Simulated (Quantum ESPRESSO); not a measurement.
# Angle-resolved view of monolayer T-GeI2, part 4 of 6

How far below the vacuum do the levels of monolayer T-GeI2 lie, and where along the normal do they sit?

Quantum ESPRESSO 7.5; DFT, PBEsol, plane waves, ultrasoft GBRV pseudopotentials, scalar-relativistic (the session's first sound run).

So far. Step 2 (The crystal that the slab is cut from): At this level the gap is 1.77 eV on the k-mesh of the self-consistent run, which can miss the band edges.

## 6. Bands by layer

The bands are solved at chosen points on the fixed potential, and their plane-wave coefficients give each state's share by layer.

Contents of bands.in:

```
&control
  calculation = 'bands'
  prefix = 'pes'
  outdir = './tmp'
  pseudo_dir = './pp'
  verbosity = 'high'
/
&system
  ibrav = 0
  nat = 3
  ntyp = 2
  ecutwfc = 40.0
  ecutrho = 200.0
  occupations = 'smearing'
  nbnd = 22
  smearing = 'fd'
  degauss = 0.00147
/
&electrons
  conv_thr = 1.8e-08
  mixing_beta = 0.3
  electron_maxstep = 120
  mixing_mode = 'local-TF'
  diago_full_acc = .true.
/
ATOMIC_SPECIES
I 126.9045 i_pbesol_v1.uspp.F.UPF
Ge 72.6300 ge_pbesol_v1.4.uspp.F.UPF
CELL_PARAMETERS angstrom
 4.130000040 0.000000000 0.000000000
 -2.065000020 3.576683280 0.000000000
 0.000000000 0.000000000 18.394999510
ATOMIC_POSITIONS crystal
I 0.333333330 0.666666670 0.595150500
Ge 0.000000000 0.000000000 0.500000000
I 0.666666670 0.333333330 0.404849500
K_POINTS crystal
48
 0.33333333 0.33333333 0.00000000 1
 0.31666667 0.31666667 0.00000000 1
 0.30000000 0.30000000 0.00000000 1
 0.28333333 0.28333333 0.00000000 1
 0.26666667 0.26666667 0.00000000 1
 0.25000000 0.25000000 0.00000000 1
 ! [... 40 more points ...]
 0.36666667 0.26666667 0.00000000 1
 0.35000000 0.30000000 0.00000000 1
```

The run is started by

```sh
$ OMP_NUM_THREADS=1 mpirun -n 4 pw.x -nk 4 -in bands.in > bands.out
```

The log of the run:

```text
[banner, memory and clock lines left out]
Program PWSCF v.7.5 starts

          URL

     Atomic positions and unit cell read from directory:
     ./tmp/pes.save/

     Message from routine setup:
     using ibrav=0 with symmetry is DISCOURAGED, use correct ibrav instead

     G-vector sticks info

     bravais-lattice index     =            0
     lattice parameter (alat)  =       7.8046  a.u.
     unit-cell volume          =    1833.6942 (a.u.)^3
     number of atoms/cell      =            3
     number of atomic types    =            2
     number of electrons       =        28.00
     number of Kohn-Sham states=           22
     kinetic-energy cutoff     =      40.0000  Ry
     charge density cutoff     =     200.0000  Ry
     Exchange-correlation= SLA  PW   PSX  PSC
                           (   1   4  10   8   0   0   0)

     celldm(1)=   7.804569  celldm(2)=   0.000000  celldm(3)=   0.000000
     celldm(4)=   0.000000  celldm(5)=   0.000000  celldm(6)=   0.000000

     crystal axes: (cart. coord. in units of alat)
               a(1) = (   1.000000   0.000000   0.000000 )
               a(2) = (  -0.500000   0.866025   0.000000 )
               a(3) = (   0.000000   0.000000   4.453995 )

     reciprocal axes: (cart. coord. in units 2 pi/alat)
               b(1) = (  1.000000  0.577351 -0.000000 )
               b(2) = (  0.000000  1.154701  0.000000 )
               b(3) = (  0.000000 -0.000000  0.224518 )

     PseudoPot. # 1 for I  read from file:
     ./pp/i_pbesol_v1.uspp.F.UPF
     Pseudo is Ultrasoft + core correction, Zval =  7.0
     Generated by new atomic code, or converted to UPF format
     Using radial grid of  893 points,  6 beta functions with:
                l(1) =   0
                l(2) =   0
                l(3) =   1
                l(4) =   1
                l(5) =   2
                l(6) =   2
     Q(r) pseudized with  8 coefficients,  rinner =    1.500   1.500   1.500
                                                       1.500   1.500

     PseudoPot. # 2 for Ge read from file:
     ./pp/ge_pbesol_v1.4.uspp.F.UPF
     Pseudo is Ultrasoft + core correction, Zval = 14.0
     Generated by new atomic code, or converted to UPF format
     Using radial grid of  873 points,  6 beta functions with:
                l(1) =   0
                l(2) =   0
                l(3) =   1
                l(4) =   1
                l(5) =   2
                l(6) =   2
     Q(r) pseudized with  8 coefficients,  rinner =    1.400   1.400   1.400
                                                       1.400   1.400

     atomic species   valence    mass     pseudopotential
     I                 7.00   126.90450     I ( 1.00)
     Ge               14.00    72.63000     Ge( 1.00)

     12 Sym. Ops., with inversion, found

                                    s                        frac. trans.

      isym =  1     identity

 cryst.   s( 1) = (     1          0          0      )
                  (     0          1          0      )
                  (     0          0          1      )

 cart.    s( 1) = (  1.0000000 -0.0000000  0.0000000 )
                  (  0.0000000  1.0000000  0.0000000 )
                  (  0.0000000  0.0000000  1.0000000 )

      isym =  2     180 deg rotation - cart. axis [1,0,0]

 cryst.   s( 2) = (     1          0          0      )
                  (    -1         -1          0      )
                  (     0          0         -1      )

 cart.    s( 2) = (  1.0000000  0.0000000  0.0000000 )
                  (  0.0000000 -1.0000000  0.0000000 )
                  (  0.0000000  0.0000000 -1.0000000 )

      isym =  3     120 deg rotation - cryst. axis [0,0,1]

 cryst.   s( 3) = (     0          1          0      )
                  (    -1         -1          0      )
                  (     0          0          1      )

 cart.    s( 3) = ( -0.5000000 -0.8660258  0.0000000 )
                  (  0.8660250 -0.5000000  0.0000000 )
                  (  0.0000000  0.0000000  1.0000000 )

      isym =  4     120 deg rotation - cryst. axis [0,0,-1]

 cryst.   s( 4) = (    -1         -1          0      )
                  (     1          0          0      )
                  (     0          0          1      )

 cart.    s( 4) = ( -0.5000000  0.8660258  0.0000000 )
                  ( -0.8660250 -0.5000000  0.0000000 )
                  (  0.0000000  0.0000000  1.0000000 )

      isym =  5     180 deg rotation - cryst. axis [0,1,0]

 cryst.   s( 5) = (    -1         -1          0      )
[...]
cart.    s( 5) = ( -0.5000000 -0.8660258  0.0000000 )
[...]
isym =  6     180 deg rotation - cryst. axis [1,1,0]

 cryst.   s( 6) = (     0          1          0      )
[...]
cart.    s( 6) = ( -0.5000000  0.8660258  0.0000000 )
[...]
isym =  7     inversion

 cryst.   s( 7) = (    -1          0          0      )
[...]
cart.    s( 7) = ( -1.0000000  0.0000000  0.0000000 )
[...]
isym =  8     inv. 180 deg rotation - cart. axis [1,0,0]

 cryst.   s( 8) = (    -1          0          0      )
[...]
cart.    s( 8) = ( -1.0000000 -0.0000000  0.0000000 )
[...]
isym =  9     inv. 120 deg rotation - cryst. axis [0,0,1]

 cryst.   s( 9) = (     0         -1          0      )
[...]
cart.    s( 9) = (  0.5000000  0.8660258  0.0000000 )
[...]
isym = 10     inv. 120 deg rotation - cryst. axis [0,0,-1]

 cryst.   s(10) = (     1          1          0      )
[...]
cart.    s(10) = (  0.5000000 -0.8660258  0.0000000 )
[...]
isym = 11     inv. 180 deg rotation - cryst. axis [0,1,0]

 cryst.   s(11) = (     1          1          0      )
                  (     0         -1          0      )
                  (     0          0          1      )

 cart.    s(11) = (  0.5000000  0.8660258  0.0000000 )
                  (  0.8660250 -0.5000000  0.0000000 )
                  (  0.0000000  0.0000000  1.0000000 )

      isym = 12     inv. 180 deg rotation - cryst. axis [1,1,0]

 cryst.   s(12) = (     0         -1          0      )
                  (    -1          0          0      )
                  (     0          0          1      )

 cart.    s(12) = (  0.5000000 -0.8660258  0.0000000 )
                  ( -0.8660250 -0.5000000  0.0000000 )
                  (  0.0000000  0.0000000  1.0000000 )

   Cartesian axes

     site n.     atom                  positions (alat units)
         1        I      tau(   1) = (  -0.0000000   0.5773500   2.6507973  )
[...]
k(   14) = (   0.1166667   0.2020727   0.0000000), wk =   0.0416667
        k(   15) = (   0.1000000   0.1732052   0.0000000), wk =   0.0416667
        k(   16) = (   0.0833333   0.1443376   0.0000000), wk =   0.0416667
[...]
cryst. coord.
[...]
k(   41) = (   0.4666667   0.0666667   0.0000000), wk =   0.0416667
        k(   42) = (   0.4500000   0.1000000   0.0000000), wk =   0.0416667
        k(   43) = (   0.4333333   0.1333333   0.0000000), wk =   0.0416667
        k(   44) = (   0.4166667   0.1666667   0.0000000), wk =   0.0416667
        k(   45) = (   0.4000000   0.2000000   0.0000000), wk =   0.0416667
        k(   46) = (   0.3833333   0.2333333   0.0000000), wk =   0.0416667
        k(   47) = (   0.3666667   0.2666667   0.0000000), wk =   0.0416667
        k(   48) = (   0.3500000   0.3000000   0.0000000), wk =   0.0416667

     Dense  grid:    87763 G-vectors     FFT dimensions: (  36,  36, 160)

     Smooth grid:    62731 G-vectors     FFT dimensions: (  32,  32, 144)

     Dynamical RAM for                 wfc:       2.63 MB

     Dynamical RAM for     wfc (w. buffer):       2.63 MB

     Dynamical RAM for           str. fact:       2.68 MB

     Dynamical RAM for           local pot:       0.00 MB

     Dynamical RAM for          nlocal pot:       6.46 MB

     Dynamical RAM for                qrad:       2.27 MB

     Dynamical RAM for          rho,v,vnew:       8.76 MB

     Dynamical RAM for           G-vectors:       5.50 MB

     Dynamical RAM for          h,s,v(r/c):       0.09 MB

     Dynamical RAM for          <psi|beta>:       0.02 MB

     Dynamical RAM for                 psi:       5.26 MB

     Dynamical RAM for                hpsi:       5.26 MB

     Dynamical RAM for                spsi:       5.26 MB

     Dynamical RAM for      wfcinit/wfcrot:       5.27 MB

     Dynamical RAM for           addusdens:      63.94 MB

     Check: negative core charge=   -0.000002

     The potential is recalculated from file :
     ./tmp/pes.save/charge-density

     negative rho (up, down):  7.084E-05 0.000E+00
     Starting wfcs are   17 randomized atomic wfcs +    5 random wfcs

     Band Structure Calculation
     Davidson diagonalization with overlap

     Computing kpt #:     1  of    12 on this pool

     Computing kpt #:     2  of    12 on this pool

     Computing kpt #:     3  of    12 on this pool

     Computing kpt #:     4  of    12 on this pool

     Computing kpt #:     5  of    12 on this pool

     Computing kpt #:     6  of    12 on this pool

     Computing kpt #:     7  of    12 on this pool

     Computing kpt #:     8  of    12 on this pool

     Computing kpt #:     9  of    12 on this pool

     Computing kpt #:    10  of    12 on this pool

     Computing kpt #:    11  of    12 on this pool

     Computing kpt #:    12  of    12 on this pool

     ethr =  6.43E-11,  avg # of iterations = 56.5

     End of band structure calculation

          k = 0.3333 0.5774 0.0000 (  7872 PWs)   bands (ev):

   -26.0199 -26.0199 -26.0111 -26.0109 -26.0109 -13.7446 -13.7446  -9.5969
    -5.5249  -5.5249  -5.2815  -3.5137  -3.5137  -2.2650   1.6561   1.6561
     2.2498   5.2739   5.7457   5.7457   5.9511   6.3214

          k = 0.3167 0.5485 0.0000 (  7866 PWs)   bands (ev):

   -26.0202 -26.0196 -26.0112 -26.0111 -26.0107 -13.7685 -13.7283  -9.5918
    -5.5575  -5.5228  -5.2211  -3.5716  -3.4593  -2.2594   1.5682   1.7381
     2.2402   5.1790   5.5030   5.8452   5.9738   6.3882

          k = 0.3000 0.5196 0.0000 (  7854 PWs)   bands (ev):

   -26.0205 -26.0194 -26.0113 -26.0113 -26.0104 -13.8040 -13.7171  -9.5747
    -5.6195  -5.4938  -5.0980  -3.6400  -3.4005  -2.2414   1.4726   1.8171
     2.2150   5.0310   5.2304   5.7098   5.9847   6.4464

          k = 0.2833 0.4907 0.0000 (  7868 PWs)   bands (ev):

   -26.0207 -26.0191 -26.0115 -26.0114 -26.0102 -13.8515 -13.7121  -9.5438
    -5.6653  -5.4428  -4.9550  -3.7090  -3.3423  -2.2116   1.3789   1.8850
     2.1771   4.8915   4.9697   5.5095   5.9464   6.3744

          k = 0.2667 0.4619 0.0000 (  7862 PWs)   bands (ev):

   -26.0208 -26.0189 -26.0116 -26.0115 -26.0101 -13.9105 -13.7139  -9.4982
    -5.6829  -5.3761  -4.8028  -3.7677  -3.2891  -2.1733   1.2954   1.9342
     2.1285   4.7303   4.7749   5.3003   5.8236   6.1294

          k = 0.2500 0.4330 0.0000 (  7844 PWs)   bands (ev):

   -26.0209 -26.0186 -26.0118 -26.0116 -26.0100 -13.9799 -13.7229  -9.4384
    -5.6678  -5.3004  -4.6459  -3.8047  -3.2442  -2.1299   1.2278   1.9578
     2.0716   4.5158   4.6864   5.0957   5.6328   5.9103

          k = 0.2333 0.4041 0.0000 (  7840 PWs)   bands (ev):

   -26.0209 -26.0185 -26.0119 -26.0118 -26.0100 -14.0577 -13.7391  -9.3663
    -5.6184  -5.2220  -4.4878  -3.8104  -3.2097  -2.0842   1.1782   1.9506
     2.0101   4.3283   4.6258   4.9003   5.4166   5.7211

          k = 0.2167 0.3753 0.0000 (  7850 PWs)   bands (ev):

   -26.0208 -26.0183 -26.0120 -26.0119 -26.0100 -14.1420 -13.7618  -9.2847
    -5.5342  -5.1448  -4.3321  -3.7785  -3.1862  -2.0386   1.1450   1.9098
     1.9485   4.1689   4.5767   4.7304   5.1997   5.5592

          k = 0.2000 0.3464 0.0000 (  7828 PWs)   bands (ev):

[...]
1.8918   4.0374   4.4584   4.6648   4.9947   5.4141

          k = 0.1833 0.3175 0.0000 (  7816 PWs)   bands (ev):

[...]
1.8442   3.9324   4.2840   4.6885   4.8102   5.2731

          k = 0.1667 0.2887 0.0000 (  7810 PWs)   bands (ev):

[...]
1.8054   3.8497   4.1058   4.6554   4.7453   5.1301

          k = 0.1500 0.2598 0.0000 (  7806 PWs)   bands (ev):

[...]
1.7676   3.7824   3.9340   4.5418   4.8091   4.9954

          k = 0.1333 0.2309 0.0000 (  7800 PWs)   bands (ev):

[...]
1.7153   3.7222   3.7722   4.4826   4.7776   4.9636

          k = 0.1167 0.2021 0.0000 (  7804 PWs)   bands (ev):

[...]
1.6304   3.6226   3.6644   4.4866   4.6452   5.0309

          k = 0.1000 0.1732 0.0000 (  7812 PWs)   bands (ev):

[...]
1.5023   3.4868   3.6104   4.5069   4.5536   5.0917

          k = 0.0833 0.1443 0.0000 (  7828 PWs)   bands (ev):

[...]
1.3370   3.3660   3.5630   4.3778   4.6765   5.1214

[...]
k = 0.4667 0.3464 0.0000 (  7840 PWs)   bands (ev):

[...]
1.7947   3.0458   5.6613   5.7305   5.8903   6.0895

          k = 0.4500 0.3753 0.0000 (  7842 PWs)   bands (ev):

[...]
1.8030   3.1892   5.6913   5.7706   5.9901   6.0333

          k = 0.4333 0.4041 0.0000 (  7852 PWs)   bands (ev):

[...]
1.8121   3.3873   5.7209   5.8139   5.9512   6.1132

          k = 0.4167 0.4330 0.0000 (  7856 PWs)   bands (ev):

[...]
1.8222   3.6396   5.7195   5.8547   5.9007   6.2420

          k = 0.4000 0.4619 0.0000 (  7880 PWs)   bands (ev):

   -26.0211 -26.0186 -26.0122 -26.0107 -26.0101 -13.8354 -13.7358  -9.5560
    -5.8630  -5.2110  -4.8635  -3.5490  -3.4489  -2.3009   1.4602   1.8156
     1.9563   3.9452   5.6841   5.8798   5.9197   6.3569

          k = 0.3833 0.4907 0.0000 (  7864 PWs)   bands (ev):

   -26.0208 -26.0190 -26.0119 -26.0108 -26.0103 -13.8116 -13.7288  -9.5696
    -5.7754  -5.3387  -4.9798  -3.5836  -3.4434  -2.2661   1.4740   1.8052
     2.0996   4.2997   5.6779   5.8664   5.9628   6.4293

          k = 0.3667 0.5196 0.0000 (  7864 PWs)   bands (ev):

   -26.0205 -26.0193 -26.0116 -26.0109 -26.0105 -13.7876 -13.7265  -9.5827
    -5.6792  -5.4343  -5.1065  -3.5837  -3.4498  -2.2575   1.5158   1.7770
     2.1914   4.6915   5.7212   5.7958   6.0005   6.4345

          k = 0.3500 0.5485 0.0000 (  7880 PWs)   bands (ev):

   -26.0202 -26.0196 -26.0113 -26.0109 -26.0107 -13.7648 -13.7311  -9.5928
    -5.5833  -5.4962  -5.2229  -3.5576  -3.4725  -2.2614   1.5792   1.7274
     2.2373   5.0803   5.6979   5.7878   5.9998   6.3855

     XML data file, pseudopotentials, collected wavefunctions

                                        0.00s GPU  (     701 calls)
```

The job ended after 32 s (4 MPI ranks of Arm Neoverse V1, shared host; 2.2 min of CPU time).

A(k,E), total over k along the path and E. Zero: valence-band maximum.

Ten even steps from '_' (0.01 eV⁻¹) to '@' (5.22 eV⁻¹), each cell a mean:
```
______________________......______________..::::::__________
--------::..__________________________________________::----
++==----==++++--::______________::====++++++++**++**##++++++
__..::--------++====--......--++==--::------::::----::....__
______________..::==****++**++------::..____....____________
______________________::--::________________________________
____________________________________________________________
____________________________________________________________
____________________________________________________________
____..::::------::----..__..------::..______________________
::::::..____________..--++==::::....::--::________::::::::::
______..::::::--++****%%@@%%**::::::----==++****++::________
++++==::::--==------**==::--**##**==--------------++++**++++
__..::::------::--**--::::::::==--====--::......____________
____..--::....====..____________--..::----==++++++==::______
::----::--==++::__________________::::____________::====--::
##**++==--::________________________..--::____________--++##
________________________________________..::::------::::____
____________________________________________________________
____________________________________________________________
____________________________________________________________
____________________________________________________________
```
Columns: k along the path (Å⁻¹) from 0 to 2.40; rows upwards: E (eV) from -6.52 to 4.79.

A(k,E), top over k along the path and E. Zero: valence-band maximum.

Ten even steps from '0' (0.00 eV⁻¹) to '9' (1.77 eV⁻¹), each cell a mean:
```
000000000000000000000022100000
222210000000000000000000000122
332223321000000012333344345333
011111222210001321112211221100
000000001232223211100000000000
000000000001110000000000000000
000000000000000000000000000000
000000000000000000000000000000
000000000000000000000000000000
011222222221012222100000000000
222100000013432221232000022222
000122246668996322335566520000
654224442363235654333333456666
012333323521112334322111000000
001220133000000021233444431000
222123410000000002100000013332
654332000000000000121000000246
000000000000000000001222222100
000000000000000000000000000000
000000000000000000000000000000
000000000000000000000000000000
000000000000000000000000000000
```
Columns: k along the path (Å⁻¹) from 0 to 2.40; rows upwards: E (eV) from -6.52 to 4.79.

A(k,E), middle over k along the path and E. Zero: valence-band maximum.

Values in eV⁻¹, 12 rows by 16 columns, each cell a mean:
```
0.13 0.13 0.07 0.03 0.02 0.02 0.02 0.02 0.02 0.03 0.05 0.12 0.19 0.08 0.07 0.13
0.69 0.66 0.61 0.58 0.41 0.20 0.08 0.11 0.44 0.61 0.65 0.66 0.67 0.73 0.74 0.70
0.03 0.07 0.19 0.28 0.49 0.75 0.90 0.86 0.49 0.28 0.19 0.13 0.12 0.05 0.03 0.03
0.01 0.01 0.01 0.01 0.02 0.03 0.04 0.03 0.02 0.01 0.01 0.01 0.01 0.01 0.01 0.01
0.01 0.01 0.02 0.03 0.05 0.03 0.02 0.02 0.04 0.02 0.01 0.01 0.01 0.01 0.01 0.01
0.15 0.15 0.15 0.15 0.13 0.16 0.23 0.19 0.16 0.17 0.16 0.05 0.02 0.10 0.15 0.15
0.12 0.08 0.07 0.10 0.13 0.26 0.32 0.32 0.22 0.13 0.14 0.24 0.26 0.16 0.12 0.13
0.04 0.08 0.14 0.13 0.29 0.19 0.07 0.11 0.23 0.22 0.24 0.23 0.24 0.13 0.04 0.04
0.28 0.32 0.32 0.32 0.08 0.01 0.00 0.01 0.04 0.17 0.12 0.13 0.14 0.25 0.31 0.28
0.18 0.14 0.06 0.01 0.00 0.00 0.00 0.00 0.00 0.01 0.10 0.15 0.14 0.14 0.16 0.18
0.01 0.01 0.00 0.00 0.00 0.00 0.00 0.00 0.00 0.00 0.00 0.01 0.01 0.01 0.01 0.01
0.00 0.00 0.00 0.00 0.00 0.00 0.00 0.00 0.00 0.00 0.00 0.00 0.00 0.00 0.00 0.00
```
Columns: k along the path (Å⁻¹) from 0 to 2.40; rows upwards: E (eV) from -6.52 to 4.79.

Peaks of A(k,E) at the labelled points: for each region the eleven nearest the zero at most, each over 6 % of that point's highest, and the highest may be left out; weight and spread sum the levels within three half widths or 0.3 eV, so near peaks share levels. Peaks of the spectral function, the first 40 of 61 rows:

```tsv
point	weight on	E (eV)	A (1/eV)	weight near the peak	rms spread of levels (eV)
K	total	-3.7	8.357	3	0.115
K	total	-3.46	4.775	3	0.115
K	total	-1.7	7.926	2	0
K	total	-0.44	4.015	1	0
K	total	3.48	8.028	2	0
K	total	4.08	4.075	1	0
K	top	-3.7	2.231	0.863	0.119
K	top	-3.46	1.551	0.863	0.119
K	top	-1.7	2.734	0.69	0
K	top	-0.44	1.475	0.368	0
K	top	3.48	1.699	0.422	0
K	top	4.08	1.011	0.249	0
K	middle	-3.7	1.683	0.46	0.069
K	middle	-1.7	0.605	0.152	0
K	middle	-0.44	0.626	0.156	0
K	middle	3.48	2.905	0.729	0
K	middle	4.06	0.468	0.106	0
Γ	total	-1.92	4.076	1	0
Γ	total	-1.16	8.761	4	0.127
Γ	total	-0.92	8.886	4	0.127
Γ	total	-0.54	4.443	1	0
Γ	total	2.1	4.14	1	0
Γ	total	2.7	8.041	2	0
Γ	total	4.88	4.183	1	0
Γ	top	-1.92	1.255	0.307	0
Γ	top	-1.16	2.844	1.391	0.126
Γ	top	-0.92	3.258	1.391	0.126
Γ	top	-0.56	1.045	0.219	0
Γ	top	2.1	0.819	0.199	0
Γ	top	2.7	1.233	0.305	0
Γ	top	4.88	0.974	0.229	0
Γ	middle	-1.92	0.298	0.072	0
Γ	middle	-1.16	1.015	0.337	0.113
Γ	middle	-0.92	0.501	0.337	0.113
Γ	middle	-0.54	0.852	0.207	0
Γ	middle	2.1	0.585	0.131	0
Γ	middle	2.7	3.418	0.857	0
M	total	-4.3	4.001	1	0
M	total	-2.8	4.234	2	0.153
M	total	-2.5	4.292	1	0
```

States with weight above 0.08 nearest the zero at K of the zone, within the window kept, -4.3 to 4.9 eV (levels that the program groups as degenerate share a row):

```tsv
E (eV)	weight, total	weight, top	weight, middle
-3.70	2.00	0.53	0.42
-3.46	1.00	0.34	0.04
-1.69	2.00	0.69	0.15
-0.44	1.00	0.37	0.16
3.48	2.00	0.42	0.73
4.08	1.00	0.25	0.11
```

States with weight above 0.08 nearest the zero at Γ of the zone, within the window kept, -4.3 to 4.9 eV (levels that the program groups as degenerate share a row):

```tsv
E (eV)	weight, total	weight, top	weight, middle
-1.93	1.00	0.31	0.07
-1.16	2.00	0.64	0.24
-0.91	2.00	0.75	0.09
-0.54	1.00	0.22	0.21
2.10	1.00	0.20	0.13
2.70	2.00	0.30	0.86
4.88	1.00	0.23	0.03
```

States with weight above 0.08 nearest the zero at M of the zone, within the window kept, -4.3 to 4.9 eV (levels that the program groups as degenerate share a row):

```tsv
E (eV)	weight, total	weight, top	weight, middle
-4.29	1.00	0.29	0.15
-2.81	1.00	0.28	0.17
-2.50	1.00	0.27	0.18
-1.69	1.00	0.36	0.09
-1.20	1.00	0.40	0.01
-1.10	1.00	0.28	0.19
2.81	1.00	0.24	0.12
3.55	1.00	0.21	0.43
3.61	1.00	0.25	0.27
4.75	1.00	0.28	0.19
```

(Continued in part 5 of 6.)

[Logs are printed without paths, hosts, clocks, repeated set-up lines and the standing remarks that a program may print on its own settings, such as how far it seeks lower states.]

[Hosts, paths, dates, database ids (printed as entryN), source tags and the programs' standing remarks are cut or masked in the printed files.]

[Maps of the electrostatic potential energy from the unnamed code leave out the sawtooth potential of an applied field or a dipole correction, so their vacuum need not be flat; work functions include it.]
